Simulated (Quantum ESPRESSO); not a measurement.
# Projected density of states of magnetic NaYbS2

Aim: the densities of states of NaYbS2 in the lowest state of several starts.

Calculated with Quantum ESPRESSO 7.5; PBE; plane waves with SSSP 1.3 efficiency PBE potentials, no spin-orbit coupling.

### Step 1. Starting point

It takes space group R-3m (No. 166, trigonal). The conventional cell has a = 3.901 Å, b = 3.901 Å, c = 19.736 Å, α = 90.00°, β = 90.00°, γ = 120.00°. Na has 6 S at 2.88 Å nearest. Nearest to Yb lie 6 S at 2.71 Å. S has 3 Yb at 2.71 Å and 3 Na at 2.88 Å nearest. Farther neighbours and most contacts between anions are not listed.

The cell comes from the Crystallography Open Database.

### Step 2. Ground-state run

This state came out lowest in a comparison of starts that is told elsewhere.

Contents of pw.in:

```
&CONTROL
  calculation = 'scf'
  prefix = 'pwscf'
  outdir = './tmp'
  pseudo_dir = './pseudo'
  disk_io = 'low'
  tprnfor = .true.
  tstress = .true.
/
&SYSTEM
  ibrav = 0
  celldm(1) = 8
  nat = 4
  ntyp = 3
  ecutwfc = 50
  ecutrho = 400
  nbnd = 36
  occupations = 'smearing'
  smearing = 'fd'
  degauss = 0.00734986
  nspin = 2
  starting_magnetization(1) = 0
  starting_magnetization(2) = 0.0417
  starting_magnetization(3) = 0
/
&ELECTRONS
  conv_thr = 8d-09
  electron_maxstep = 150
  mixing_beta = 0.3
/
ATOMIC_SPECIES
Na     22.9898 na_pbe_v1.5.uspp.F.UPF
Yb    173.0540 Yb.paw.z_24.atompaw.wentzcovitch.v1.2.upf
S      32.0600 s_pbe_v1.4.uspp.F.UPF
CELL_PARAMETERS alat
   0.4607624723369    0.2660213374406    1.5539847831585
  -0.4607624723369    0.2660213374406    1.5539847831585
   0.0000000000000   -0.5320426748812    1.5539847831585
ATOMIC_POSITIONS crystal
Na      0.5000000000    0.5000000000    0.5000000000
Yb      0.0000000000    0.0000000000    0.0000000000
S       0.2572300000    0.2572300000    0.2572300000
S       0.7427700000    0.7427700000    0.7427700000
K_POINTS automatic
6 6 6 0 0 0
```

Started as:

```sh
$ OMP_NUM_THREADS=1 mpirun -n 4 pw.x -nk 4 -in pw.in > pw.out
```

What it wrote:

```text
Program PWSCF v.7.5 starts

     file Yb.paw.z_24.atompaw.wentzcovitch.v1.2.upf: wavefunction(s)  6S 0P 5D 0D 4F 0F renormalized
     Message from routine setup:
     using ibrav=0 with symmetry is DISCOURAGED, use correct ibrav instead

     K-points division:     npool     =       4
     Subspace diagonalization in iterative solution of the eigenvalue problem:

     bravais-lattice index     =            0
     lattice parameter (alat)  =       8.0000  a.u.
     unit-cell volume          =     585.1424 (a.u.)^3
     number of atoms/cell      =            4
     number of atomic types    =            3
     number of electrons       =        45.00
     number of Kohn-Sham states=           36
     kinetic-energy cutoff     =      50.0000  Ry
     charge density cutoff     =     400.0000  Ry
     scf convergence threshold =      8.0E-09
     mixing beta               =       0.3000
     number of iterations used =            8  plain     mixing
     Exchange-correlation=  SLA  PW   PBX  PBC
                           (   1   4   3   4   0   0   0)

     celldm(1)=   8.000000  celldm(2)=   0.000000  celldm(3)=   0.000000
     celldm(4)=   0.000000  celldm(5)=   0.000000  celldm(6)=   0.000000

     crystal axes: (cart. coord. in units of alat)
               a(1) = (   0.460762   0.266021   1.553985 )
               a(2) = (  -0.460762   0.266021   1.553985 )
               a(3) = (   0.000000  -0.532043   1.553985 )

     reciprocal axes: (cart. coord. in units 2 pi/alat)
               b(1) = (  1.085158  0.626516  0.214502 )
               b(2) = ( -1.085158  0.626516  0.214502 )
               b(3) = ( -0.000000 -1.253032  0.214502 )

     PseudoPot. # 1 for Na read from file:
     na_pbe_v1.5.uspp.F.UPF
     Pseudo is Ultrasoft, Zval =  9.0

     PseudoPot. # 2 for Yb read from file:
     Yb.paw.z_24.atompaw.wentzcovitch.v1.2.upf
     Pseudo is Projector augmented-wave + core cor, Zval = 24.0

     PseudoPot. # 3 for S  read from file:
     s_pbe_v1.4.uspp.F.UPF
     Pseudo is Ultrasoft + core correction, Zval =  6.0

     atomic species   valence    mass     pseudopotential
     Na                9.00    22.98980     Na( 1.00)
     Yb               24.00   173.05400     Yb( 1.00)
     S                 6.00    32.06000     S ( 1.00)

     Starting magnetic structure
     atomic species   magnetization
     Na              0.000
     Yb              0.042
     S               0.000

     12 Sym. Ops., with inversion, found

   Cartesian axes

     site n.     atom                  positions (alat units)
         1        Na     tau(   1) = (   0.0000000   0.0000000   2.3309772  )
         2        Yb     tau(   2) = (   0.0000000   0.0000000   0.0000000  )
         3        S      tau(   3) = (   0.0000000   0.0000000   1.1991945  )
         4        S      tau(   4) = (   0.0000000  -0.0000000   3.4627598  )

     number of k points=    32  Fermi-Dirac smearing, width (Ry)=  0.0073
                       cart. coord. in units 2pi/alat
        k(    1) = (   0.0000000   0.0000000   0.0000000), wk =   0.0046296
        k(    2) = (  -0.0000000  -0.2088387   0.0357504), wk =   0.0277778
        k(    3) = (  -0.0000000  -0.4176774   0.0715008), wk =   0.0277778
        k(    4) = (   0.0000000   0.6265162  -0.1072512), wk =   0.0138889
        k(    5) = (  -0.1808596  -0.1044194   0.0715008), wk =   0.0277778
        [... 27 further k-points ...]

     Dense  grid:    79075 G-vectors     FFT dimensions: (  90,  90,  90)

     Smooth grid:    28057 G-vectors     FFT dimensions: (  60,  60,  60)

     Generating pointlists ...
     new r_m :   0.2802 (alat units)  2.2414 (a.u.) for type    1
     new r_m :   0.2638 (alat units)  2.1103 (a.u.) for type    2
     new r_m :   0.2638 (alat units)  2.1103 (a.u.) for type    3

     Initial potential from superposition of free atoms

     starting charge      44.9896, renormalised to      45.0000
     Starting wfcs are   45 randomized atomic wfcs
     Checking if some PAW data can be deallocated...

     Self-consistent Calculation

     iteration #  1     ecut=    50.00 Ry     beta= 0.30
     Davidson diagonalization with overlap
     ethr =  1.00E-02,  avg # of iterations =  7.9

     Threshold (ethr) on eigenvalues was too large:
     Diagonalizing with lowered threshold

     Davidson diagonalization with overlap
     ethr =  7.23E-04,  avg # of iterations =  2.0

     total energy              =   -1154.96256144 Ry
     estimated scf accuracy    <       0.32356719 Ry

     total magnetization       =     0.19 Bohr mag/cell
     absolute magnetization    =     0.19 Bohr mag/cell

     iteration #  2     ecut=    50.00 Ry     beta= 0.30
     Davidson diagonalization with overlap
     ethr =  7.19E-04,  avg # of iterations =  2.5

     total energy              =   -1155.03267850 Ry
     estimated scf accuracy    <       0.89091016 Ry

     total magnetization       =     1.06 Bohr mag/cell
     absolute magnetization    =     1.08 Bohr mag/cell

     [... further iterations left out ...]

     iteration # 15     ecut=    50.00 Ry     beta= 0.30
     Davidson diagonalization with overlap
     ethr =  1.49E-10,  avg # of iterations =  2.0

     total energy              =   -1155.11909571 Ry
     estimated scf accuracy    <       0.00000008 Ry

     total magnetization       =     0.64 Bohr mag/cell
     absolute magnetization    =     0.64 Bohr mag/cell

     iteration # 16     ecut=    50.00 Ry     beta= 0.30
     Davidson diagonalization with overlap
     ethr =  1.49E-10,  avg # of iterations =  1.0

     Magnetic moment per site  (integrated on atomic sphere of radius R)
     atom   1 (R=0.280)  charge=  8.1898  magn=  0.0019
     atom   2 (R=0.264)  charge= 21.3911  magn=  0.5000
     atom   3 (R=0.264)  charge=  4.9239  magn=  0.0521
     atom   4 (R=0.264)  charge=  4.9239  magn=  0.0521

     End of self-consistent calculation

     [... lines left out ...]
     the Fermi energy is     7.1959 ev

!    total energy              =   -1155.11909573 Ry
     estimated scf accuracy    <          1.8E-09 Ry
     smearing contrib. (-TS)   =      -0.01326874 Ry
     internal energy E=F+TS    =   -1155.10582699 Ry

     The total energy is F=E-TS. E is the sum of the following terms:
     one-electron contribution =    -525.63713955 Ry
     hartree contribution      =     248.37591960 Ry
     xc contribution           =     -69.68892481 Ry
     ewald contribution        =    -321.24784626 Ry
     one-center paw contrib.   =    -486.90783597 Ry

     total magnetization       =     0.64 Bohr mag/cell
     absolute magnetization    =     0.64 Bohr mag/cell

     convergence has been achieved in  16 iterations

     Forces acting on atoms (cartesian axes, Ry/au):

     atom    1 type  1   force =     0.00000000   -0.00000000    0.00000000
     atom    2 type  2   force =    -0.00000000   -0.00000000   -0.00000000
     atom    3 type  3   force =     0.00000000   -0.00000000   -0.00088569
     atom    4 type  3   force =     0.00000000    0.00000000    0.00088569

     Total force =     0.001253     Total SCF correction =     0.000003

     Computing stress (Cartesian axis) and pressure

          total   stress  (Ry/bohr**3)                   (kbar)     P=       17.54
   0.00012523   0.00000000   0.00000000           18.42        0.00        0.00
   0.00000000   0.00012523  -0.00000000            0.00       18.42       -0.00
   0.00000000   0.00000000   0.00010721            0.00        0.00       15.77

=------------------------------------------------------------------------------=
   JOB DONE.
=------------------------------------------------------------------------------=
```

It took 2.4 min on 4 MPI ranks of Intel Xeon Platinum 8488C (Sapphire Rapids), shared host; peak memory 1.5 GiB; 9.7 min of CPU time.

Spin moment in the atom's sphere by atom:

| atom | spin moment in the atom's sphere (μB) |
| --- | --- |
| Na1 | 0.002 |
| Yb2 | 0.500 |
| S3 | 0.052 |
| S4 | 0.052 |

This step gave:

| Item | Value |
| --- | --- |
| smearing term TS | 0.1805 eV |
| pressure | 1.754 GPa |
| magnetization | 0.637 μB |
| absolute magnetization | 0.641 μB |
| final state | ferromagnetic |

### Step 3. Projected density of states

Contents of projwfc.in:

```
&PROJWFC
  prefix = 'pwscf'
  outdir = './tmp'
  filpdos = 'pdos'
  ngauss = 0
  degauss = 0.01
  DeltaE = 0.05
  Emin = -1.8
  Emax = 12.2
/
```

Started as:

```sh
$ OMP_NUM_THREADS=1 mpirun -n 4 projwfc.x -nk 4 -in projwfc.in > projwfc.out
```

What it wrote:

```text
[banner, memory and clock lines left out]
Program PROJWFC v.7.5 starts

     [... lines left out ...]
     file Yb.paw.z_24.atompaw.wentzcovitch.v1.2.upf: wavefunction(s)  6S 0P 5D 0D 4F 0F renormalized

     IMPORTANT: XC functional enforced from input :
     Exchange-correlation= PBE
                           (   1   4   3   4   0   0   0)
     Any further DFT definition will be discarded
     Please, verify this is what you really want

     G-vector sticks info

     Gaussian broadening (read from input): ngauss,degauss=   0    0.010000

     Calling projwave ....

  Problem Sizes
  natomwfc =           45
  nbnd     =           36
  nkstot   =           64
  npwx     =         3523
  nkb      =           81

     Atomic states used for projection
     (read from pseudopotential files):

     state #   1: atom   1 (Na ), wfc  1 (l=0 m= 1)
     state #   2: atom   1 (Na ), wfc  2 (l=1 m= 1)
     state #   3: atom   1 (Na ), wfc  2 (l=1 m= 2)
     state #   4: atom   1 (Na ), wfc  2 (l=1 m= 3)
     state #   5: atom   1 (Na ), wfc  3 (l=0 m= 1)
     state #   6: atom   2 (Yb ), wfc  1 (l=0 m= 1)
     state #   7: atom   2 (Yb ), wfc  2 (l=0 m= 1)
     state #   8: atom   2 (Yb ), wfc  3 (l=1 m= 1)
     state #   9: atom   2 (Yb ), wfc  3 (l=1 m= 2)
     state #  10: atom   2 (Yb ), wfc  3 (l=1 m= 3)
     state #  11: atom   2 (Yb ), wfc  4 (l=1 m= 1)
     state #  12: atom   2 (Yb ), wfc  4 (l=1 m= 2)
     state #  13: atom   2 (Yb ), wfc  4 (l=1 m= 3)
     state #  14: atom   2 (Yb ), wfc  5 (l=2 m= 1)
     state #  15: atom   2 (Yb ), wfc  5 (l=2 m= 2)
     state #  16: atom   2 (Yb ), wfc  5 (l=2 m= 3)
     state #  17: atom   2 (Yb ), wfc  5 (l=2 m= 4)
     state #  18: atom   2 (Yb ), wfc  5 (l=2 m= 5)
     state #  19: atom   2 (Yb ), wfc  6 (l=2 m= 1)
     state #  20: atom   2 (Yb ), wfc  6 (l=2 m= 2)
     state #  21: atom   2 (Yb ), wfc  6 (l=2 m= 3)
     state #  22: atom   2 (Yb ), wfc  6 (l=2 m= 4)
     state #  23: atom   2 (Yb ), wfc  6 (l=2 m= 5)
     state #  24: atom   2 (Yb ), wfc  7 (l=3 m= 1)
     state #  25: atom   2 (Yb ), wfc  7 (l=3 m= 2)
     state #  26: atom   2 (Yb ), wfc  7 (l=3 m= 3)
     state #  27: atom   2 (Yb ), wfc  7 (l=3 m= 4)
     state #  28: atom   2 (Yb ), wfc  7 (l=3 m= 5)
     state #  29: atom   2 (Yb ), wfc  7 (l=3 m= 6)
     state #  30: atom   2 (Yb ), wfc  7 (l=3 m= 7)
     state #  31: atom   2 (Yb ), wfc  8 (l=3 m= 1)
     state #  32: atom   2 (Yb ), wfc  8 (l=3 m= 2)
     state #  33: atom   2 (Yb ), wfc  8 (l=3 m= 3)
     state #  34: atom   2 (Yb ), wfc  8 (l=3 m= 4)
     state #  35: atom   2 (Yb ), wfc  8 (l=3 m= 5)
     state #  36: atom   2 (Yb ), wfc  8 (l=3 m= 6)
     state #  37: atom   2 (Yb ), wfc  8 (l=3 m= 7)
     state #  38: atom   3 (S  ), wfc  1 (l=0 m= 1)
     state #  39: atom   3 (S  ), wfc  2 (l=1 m= 1)
     state #  40: atom   3 (S  ), wfc  2 (l=1 m= 2)
     state #  41: atom   3 (S  ), wfc  2 (l=1 m= 3)
     state #  42: atom   4 (S  ), wfc  1 (l=0 m= 1)
     state #  43: atom   4 (S  ), wfc  2 (l=1 m= 1)
     state #  44: atom   4 (S  ), wfc  2 (l=1 m= 2)
     state #  45: atom   4 (S  ), wfc  2 (l=1 m= 3)

 [... projections of the bands left out ...]

Lowdin Charges:

     Atom #   1: total charge =   8.2321, s =  2.2709, p =  5.9612, d =  0.0000, f =  0.0000
                 spin up      =   4.1163, s =  1.1356,
                 spin up      =   4.1163, p =  2.9806, pz=  0.9892, px=  0.9957, py=  0.9957,
                 spin up      =   4.1163, d =  0.0000, dz2=  0.0000, dxz=  0.0000, dyz=  0.0000, dx2-y2=  0.0000, dxy=  0.0000,
                 spin up      =   4.1163, f =  0.0000, fz3=  0.0000, fxz2=  0.0000, fyz2=  0.0000, fzx2-zy2=  0.0000, fxyz=  0.0000, fx3-3xy2=  0.0000, f3yx2-y3=  0.0000,
                 spin down    =   4.1159, s =  1.1353,
                 spin down    =   4.1159, p =  2.9806, pz=  0.9892, px=  0.9957, py=  0.9957,
                 spin down    =   4.1159, d =  0.0000, dz2=  0.0000, dxz=  0.0000, dyz=  0.0000, dx2-y2=  0.0000, dxy=  0.0000,
                 spin down    =   4.1159, f =  0.0000, fz3=  0.0000, fxz2=  0.0000, fyz2=  0.0000, fzx2-zy2=  0.0000, fxyz=  0.0000, fx3-3xy2=  0.0000, f3yx2-y3=  0.0000,
                 polarization =   0.0004, s =  0.0004, p =  0.0001, d =  0.0000, f =  0.0000
     Atom #   2: total charge =  23.8875, s =  2.3761, p =  6.0614, d =  1.8749, f = 13.5751
                 spin up      =  12.1820, s =  1.1877,
                 spin up      =  12.1820, p =  3.0331, pz=  1.0099, px=  1.0116, py=  1.0116,
                 spin up      =  12.1820, d =  0.9394, dz2=  0.1418, dxz=  0.2130, dyz=  0.2130, dx2-y2=  0.1858, dxy=  0.1858,
                 spin up      =  12.1820, f =  7.0219, fz3=  1.0007, fxz2=  1.0077, fyz2=  1.0077, fzx2-zy2=  0.9949, fxyz=  0.9949, fx3-3xy2=  1.0115, f3yx2-y3=  1.0044,
                 spin down    =  11.7055, s =  1.1884,
                 spin down    =  11.7055, p =  3.0283, pz=  1.0088, px=  1.0098, py=  1.0098,
                 spin down    =  11.7055, d =  0.9356, dz2=  0.1422, dxz=  0.2116, dyz=  0.2116, dx2-y2=  0.1851, dxy=  0.1851,
                 spin down    =  11.7055, f =  6.5532, fz3=  0.9025, fxz2=  0.9724, fyz2=  0.9724, fzx2-zy2=  0.9109, fxyz=  0.9109, fx3-3xy2=  0.9851, f3yx2-y3=  0.8991,
                 polarization =   0.4765, s = -0.0007, p =  0.0048, d =  0.0038, f =  0.4687
     Atom #   3: total charge =   6.3999, s =  1.6693, p =  4.7306, d =  0.0000, f =  0.0000
                 spin up      =   3.2401, s =  0.8352,
                 spin up      =   3.2401, p =  2.4049, pz=  0.8137, px=  0.7956, py=  0.7956,
                 spin up      =   3.2401, d =  0.0000, dz2=  0.0000, dxz=  0.0000, dyz=  0.0000, dx2-y2=  0.0000, dxy=  0.0000,
                 spin up      =   3.2401, f =  0.0000, fz3=  0.0000, fxz2=  0.0000, fyz2=  0.0000, fzx2-zy2=  0.0000, fxyz=  0.0000, fx3-3xy2=  0.0000, f3yx2-y3=  0.0000,
                 spin down    =   3.1599, s =  0.8341,
                 spin down    =   3.1599, p =  2.3258, pz=  0.7815, px=  0.7721, py=  0.7721,
                 spin down    =   3.1599, d =  0.0000, dz2=  0.0000, dxz=  0.0000, dyz=  0.0000, dx2-y2=  0.0000, dxy=  0.0000,
                 spin down    =   3.1599, f =  0.0000, fz3=  0.0000, fxz2=  0.0000, fyz2=  0.0000, fzx2-zy2=  0.0000, fxyz=  0.0000, fx3-3xy2=  0.0000, f3yx2-y3=  0.0000,
                 polarization =   0.0802, s =  0.0011, p =  0.0791, d =  0.0000, f =  0.0000
     Atom #   4: total charge =   6.3999, s =  1.6693, p =  4.7306, d =  0.0000, f =  0.0000
                 spin up      =   3.2401, s =  0.8352,
                 spin up      =   3.2401, p =  2.4049, pz=  0.8137, px=  0.7956, py=  0.7956,
                 spin up      =   3.2401, d =  0.0000, dz2=  0.0000, dxz=  0.0000, dyz=  0.0000, dx2-y2=  0.0000, dxy=  0.0000,
                 spin up      =   3.2401, f =  0.0000, fz3=  0.0000, fxz2=  0.0000, fyz2=  0.0000, fzx2-zy2=  0.0000, fxyz=  0.0000, fx3-3xy2=  0.0000, f3yx2-y3=  0.0000,
                 spin down    =   3.1599, s =  0.8341,
                 spin down    =   3.1599, p =  2.3258, pz=  0.7815, px=  0.7721, py=  0.7721,
                 spin down    =   3.1599, d =  0.0000, dz2=  0.0000, dxz=  0.0000, dyz=  0.0000, dx2-y2=  0.0000, dxy=  0.0000,
                 spin down    =   3.1599, f =  0.0000, fz3=  0.0000, fxz2=  0.0000, fyz2=  0.0000, fzx2-zy2=  0.0000, fxyz=  0.0000, fx3-3xy2=  0.0000, f3yx2-y3=  0.0000,
                 polarization =   0.0802, s =  0.0011, p =  0.0791, d =  0.0000, f =  0.0000
     Spilling Parameter:   0.0018
```

The job ended after 5.2 s (4 MPI ranks; peak memory 0.45 GiB; 20 s of CPU time).

The density of states has structure finer than the step of the table below, so its rows give means over 0.5 eV, whole bins alone (the curve runs from -9.00 to 5.05 eV). Peaks (eV: height): up -1.35: 6.05, -0.75: 18.3; down -1.45: 4.95, -0.35: 19.1; Na1 p up -2.55: 0.0025, -1.80: 0.0026, -0.40: 7.0e-4; Na1 p down -2.50: 0.0025, -1.75: 0.0025, -0.10: 5.0e-4; Yb2 f up -0.75: 17.4.

Gaussian broadening of 0.136 eV on the SCF mesh. Table of density of states by energy, zero at the Fermi level; means over each step; 7 of 8 lines; values in states/eV/cell:

| energy (eV) | up | down | Na1 p up | Na1 p down | Yb2 f up | Yb2 f down | S3 p up |
| --- | --- | --- | --- | --- | --- | --- | --- |
| -4.5 | 0 | 0 | 0 | 0 | 0 | 0 | 0 |
| -4.0 | 0.0251 | 0.0143 | 4.6e-6 | 0 | 0 | 0 | 0.00803 |
| -3.5 | 0.650 | 0.523 | 4.8e-4 | 3.8e-4 | 0.00399 | 0.00234 | 0.215 |
| -3.0 | 1.41 | 1.36 | 0.00114 | 0.00108 | 0.0192 | 0.0144 | 0.490 |
| -2.5 | 1.84 | 1.93 | 0.00184 | 0.00190 | 0.0352 | 0.0252 | 0.706 |
| -2.0 | 1.86 | 1.55 | 0.00195 | 0.00170 | 0.128 | 0.0572 | 0.701 |
| -1.5 | 5.15 | 3.91 | 0.00185 | 0.00193 | 1.40 | 0.365 | 1.58 |
| -1.0 | 6.36 | 2.68 | 2.6e-4 | 7.1e-4 | 5.69 | 0.950 | 0.283 |
| -0.5 | 7.81 | 9.57 | 5.8e-4 | 1.2e-4 | 6.37 | 9.21 | 0.609 |
| 0.0 | 0.856 | 4.18 | 1.7e-4 | 3.5e-4 | 0.260 | 3.18 | 0.267 |
| 0.5 | 0.0408 | 0.286 | 0 | 3.2e-5 | 0.00864 | 0.114 | 0.0147 |
| 1.0 | 0 | 6.1e-5 | 0 | 0 | 0 | 0 | 0 |
| 1.5 | 0 | 0 | 0 | 0 | 0 | 0 | 0 |
| 2.0 | 0 | 0 | 0 | 0 | 0 | 0 | 0 |
| 2.5 | 0.0494 | 0.0406 | 0 | 0 | 0 | 0 | 0.00191 |
| 3.0 | 0.329 | 0.315 | 0 | 0 | 2.3e-4 | 3.0e-4 | 0.0134 |
| 3.5 | 0.587 | 0.554 | 6.4e-5 | 6.4e-5 | 7.6e-4 | 0.00102 | 0.0296 |
| 4.0 | 0.977 | 0.981 | 1.2e-4 | 1.2e-4 | 0.00125 | 0.00180 | 0.0474 |
| 4.5 | 0.741 | 0.733 | 7.0e-5 | 7.0e-5 | 5.3e-4 | 7.5e-4 | 0.0243 |

### Step 4. What came out

| Item | Value |
| --- | --- |
| state | ferromagnetic |
| largest moment in a sphere | 0.500 μB |

**Reading.** Distinct peaks of the density of states (up) stand at -1.35 and -0.75 eV; the one at -0.746 eV is strongest. These are Kohn–Sham states without spin–orbit coupling, on the mesh of the self-consistent run. Open 4f shells have many stationary orbital fillings, so the state need not be the lowest, and spin-only moments miss the orbital part. Without a U the 4f states are treated as itinerant, which they seldom are. Energies are free energies at an electronic temperature of 1160 K, which lowers moments and differences where the moments are itinerant.

[Logs and program files are shortened in this print: banners, set-up blocks, solver, clock and traceback lines can be left out without a mark of their own.]

[Logs are printed without paths, hosts, clocks, repeated set-up lines and the standing remarks that a program may print on its own settings, such as how far it seeks lower states.]

[Hosts, paths, dates, database ids (printed as entryN), source tags and the programs' standing remarks are cut or masked in the printed files.]

[Where a cell is said to come from a database of computed structures, the database is the Materials Project.]
